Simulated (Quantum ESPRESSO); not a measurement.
**Magnetic state of Sm2SO2 from several starts**

Wanted: the moments of Sm2SO2 and the energy of each order that was tried.

Calculated with Quantum ESPRESSO 7.5; WC with U = 6 eV on Sm f (atomic projectors); plane waves with SSSP 1.3 efficiency PBE potentials, no spin-orbit coupling.

Report form: the programs' logs are mostly left out.

### 1. Starting point

Symmetry: P-3m1, No. 164, trigonal system. The conventional cell has a = 3.893 Å, b = 3.893 Å, c = 6.717 Å, α = 90.00°, β = 90.00°, γ = 120.00°. Nearest to Sm lie 4 O at 2.30 to 2.35 Å and 3 S at 2.97 Å. Nearest to S lie 6 Sm at 2.97 Å. Nearest to O lie 4 Sm at 2.30 to 2.35 Å. Farther neighbours and most contacts between anions are not listed.

The cell comes from the Crystallography Open Database.

### 2. Run 1, typed as ferro ++

The signs are those of the starting moments on the seeded atoms, the atoms that are given a moment.

Contents of pw.in:

```
&CONTROL
  calculation = 'scf'
  prefix = 'pwscf'
  outdir = './tmp'
  pseudo_dir = './pseudo'
  disk_io = 'nowf'
/
&SYSTEM
  ibrav = 0
  celldm(1) = 8
  nat = 5
  ntyp = 3
  ecutwfc = 55
  ecutrho = 440
  nbnd = 39
  input_dft = 'wc'
  occupations = 'smearing'
  smearing = 'fd'
  degauss = 0.00999582
  nspin = 2
  starting_magnetization(1) = 0.3125
  starting_magnetization(2) = 0
  starting_magnetization(3) = 0
/
&ELECTRONS
  conv_thr = 1d-08
  electron_maxstep = 150
  mixing_beta = 0.3
  mixing_mode = 'TF'
/
ATOMIC_SPECIES
Sm    150.3600 Sm.paw.z_16.atompaw.wentzcovitch.v1.2.upf
S      32.0600 s_pbe_v1.4.uspp.F.UPF
O      15.9990 O.pbe-n-kjpaw_psl.0.1.UPF
CELL_PARAMETERS alat
   0.9196824617022    0.0000000000000    0.0000000000000
  -0.4598412308511    0.7964683752505    0.0000000000000
   0.0000000000000    0.0000000000000    1.5866612973889
ATOMIC_POSITIONS crystal
Sm      0.3333333333    0.6666666667    0.2900000000
Sm      0.6666666667    0.3333333333    0.7100000000
S       0.0000000000    0.0000000000    0.0000000000
O       0.3333333333    0.6666666667    0.6400000000
O       0.6666666667    0.3333333333    0.3600000000
K_POINTS automatic
6 6 6 0 0 0
HUBBARD {atomic}
U Sm-4f 6.0000
```

On the command line:

```console
$ OMP_NUM_THREADS=1 mpirun -n 4 pw.x -nk 4 -in pw.in > pw.out
```

Wall time 4 min (4 MPI ranks of Intel Xeon Platinum 8259CL at 2.50GHz (Skylake/Cascade Lake), shared host); peak memory 1.6 GiB; 16 min of CPU time.

Spin moment in the atom's sphere by atom:

```
atom  spin moment in the atom's sphere (μB)
 Sm1                                   5.09
 Sm2                                   5.09
  S3                                  -0.32
  O4                                  -0.15
  O5                                  -0.15
```

This step gave:

```yaml
smearing_term_ts: 0.2998 eV
magnetization: 10.04 μB
absolute_magnetization: 11.36 μB
final_state: ferromagnetic
```

### 3. Start 2: antiferro +−

Changes to pw.in since step 2:

```diff
@@ -11,6 +11,6 @@
   nat = 5
-  ntyp = 3
+  ntyp = 4
   ecutwfc = 55
   ecutrho = 440
-  nbnd = 39
+  nbnd = 34
   input_dft = 'wc'
@@ -21,4 +21,5 @@
   starting_magnetization(1) = 0.3125
-  starting_magnetization(2) = 0
+  starting_magnetization(2) = -0.3125
   starting_magnetization(3) = 0
+  starting_magnetization(4) = 0
 /
@@ -31,3 +32,4 @@
 ATOMIC_SPECIES
-Sm    150.3600 Sm.paw.z_16.atompaw.wentzcovitch.v1.2.upf
+Sm1   150.3600 Sm.paw.z_16.atompaw.wentzcovitch.v1.2.upf
+Sm2   150.3600 Sm.paw.z_16.atompaw.wentzcovitch.v1.2.upf
 S      32.0600 s_pbe_v1.4.uspp.F.UPF
@@ -39,4 +41,4 @@
 ATOMIC_POSITIONS crystal
-Sm      0.3333333333    0.6666666667    0.2900000000
-Sm      0.6666666667    0.3333333333    0.7100000000
+Sm1     0.3333333333    0.6666666667    0.2900000000
+Sm2     0.6666666667    0.3333333333    0.7100000000
 S       0.0000000000    0.0000000000    0.0000000000
@@ -47,2 +49,3 @@
 HUBBARD {atomic}
-U Sm-4f 6.0000
+U Sm1-4f 6.0000
+U Sm2-4f 6.0000
```

Elapsed: 13 min, on 4 MPI ranks; peak memory 1.6 GiB; 51 min of CPU time.

Spin moment in the atom's sphere by atom:

```
atom  spin moment in the atom's sphere (μB)
 Sm1                                   5.08
 Sm2                                  -5.08
  S3                                   0.00
  O4                                   0.08
  O5                                  -0.08
```

Read from the output:

- smearing term TS: 0.3460 eV
- magnetization: 0 μB
- absolute magnetization: 10.92 μB
- final state: antiferromagnetic

### 4. Run 3, typed as no spin polarisation

Contents of pw.in:

```
&CONTROL
  calculation = 'scf'
  prefix = 'pwscf'
  outdir = './tmp'
  pseudo_dir = './pseudo'
  disk_io = 'nowf'
/
&SYSTEM
  ibrav = 0
  celldm(1) = 8
  nat = 5
  ntyp = 3
  ecutwfc = 55
  ecutrho = 440
  nbnd = 34
  input_dft = 'wc'
  occupations = 'smearing'
  smearing = 'fd'
  degauss = 0.00999582
/
&ELECTRONS
  conv_thr = 1d-08
  electron_maxstep = 150
  mixing_beta = 0.3
  mixing_mode = 'TF'
/
ATOMIC_SPECIES
Sm    150.3600 Sm.paw.z_16.atompaw.wentzcovitch.v1.2.upf
S      32.0600 s_pbe_v1.4.uspp.F.UPF
O      15.9990 O.pbe-n-kjpaw_psl.0.1.UPF
CELL_PARAMETERS alat
   0.9196824617022    0.0000000000000    0.0000000000000
  -0.4598412308511    0.7964683752505    0.0000000000000
   0.0000000000000    0.0000000000000    1.5866612973889
ATOMIC_POSITIONS crystal
Sm      0.3333333333    0.6666666667    0.2900000000
Sm      0.6666666667    0.3333333333    0.7100000000
S       0.0000000000    0.0000000000    0.0000000000
O       0.3333333333    0.6666666667    0.6400000000
O       0.6666666667    0.3333333333    0.3600000000
K_POINTS automatic
6 6 6 0 0 0
HUBBARD {atomic}
U Sm-4f 6.0000
```

Elapsed: 4.5 min, on 4 MPI ranks; peak memory 1.4 GiB; 18 min of CPU time.

This step gave:

```yaml
smearing_term_ts: 0.5926 eV
final_state: non-magnetic (no spin polarisation)
```

### 5. Energies of the orders

An order is kept where moments of 0.15 μB or more survive with the typed signs; meshes match where a doubled cell samples the same k points as the first cell.

Orders:

```
               start        final state  typed order kept  energy over the lowest (meV a seeded atom)  largest site moment (μB)  net moment (μB a cell of the first run)  mesh matched  CPU time (s)
            ferro ++      ferromagnetic               yes                                           0                     5.087                                    10.04           yes         947.2
        antiferro +-  antiferromagnetic               yes                                       25.42                     5.079                                        0           yes          3055
no spin polarisation       non-magnetic                 -                                        6303                         0                                        0           yes          1075
```

### 6. Occupations of the corrected shells in the lowest state

Occupations of the Hubbard shells:

```
block  type  shell  spin  electrons                         occupation numbers
    1    Sm     4f    up       5.36  0.024 0.678 0.678 0.988 0.996 0.996 0.999
    1    Sm     4f  down     0.0574  0.006 0.006 0.006 0.007 0.008 0.008 0.017
    2    Sm     4f    up       5.36  0.024 0.678 0.678 0.988 0.996 0.996 0.999
    2    Sm     4f  down     0.0574  0.006 0.006 0.006 0.007 0.008 0.008 0.017
```

### 7. Summary of results

```yaml
lowest_state_found: ferromagnetic (from ferro ++)
largest_site_moment: 5.09 μB
next_state_with_moments: antiferromagnetic, 25.4 meV a seeded atom higher
state_without_moments_under_the_same_u: 6303 meV a seeded atom higher
```

**Reading.** Under a U the spinless run pays the Hubbard penalty of a partly filled shell, so its energy overstates what forming the moments gains. The smearing terms TS of the orders run from 150 to 173 meV a seeded atom, so the differences would change at a smaller width: an order with a larger TS is lowered more by the smearing. Only these 3 starts were compared; other wavevectors, canted and longer-period orders were not. Open 4f shells have many stationary orbital fillings, so the state need not be the lowest, and spin-only moments miss the orbital part. The pseudopotentials were made with another functional, an inconsistency that can move energies. Energies are free energies at an electronic temperature of 1580 K, which lowers moments and differences where the moments are itinerant. Degenerate orbitals of a corrected shell are partly filled. Whether a state of lower symmetry lies under this one was not tested; under a U it often does.

[Logs and program files are shortened in this print: banners, set-up blocks, solver, clock and traceback lines can be left out without a mark of their own.]

[Logs are printed without paths, hosts, clocks, repeated set-up lines and the standing remarks that a program may print on its own settings, such as how far it seeks lower states.]

[Hosts, paths, dates, database ids (printed as entryN), source tags and the programs' standing remarks are cut or masked in the printed files.]

[Where a cell is said to come from a database of computed structures, the database is the Materials Project.]
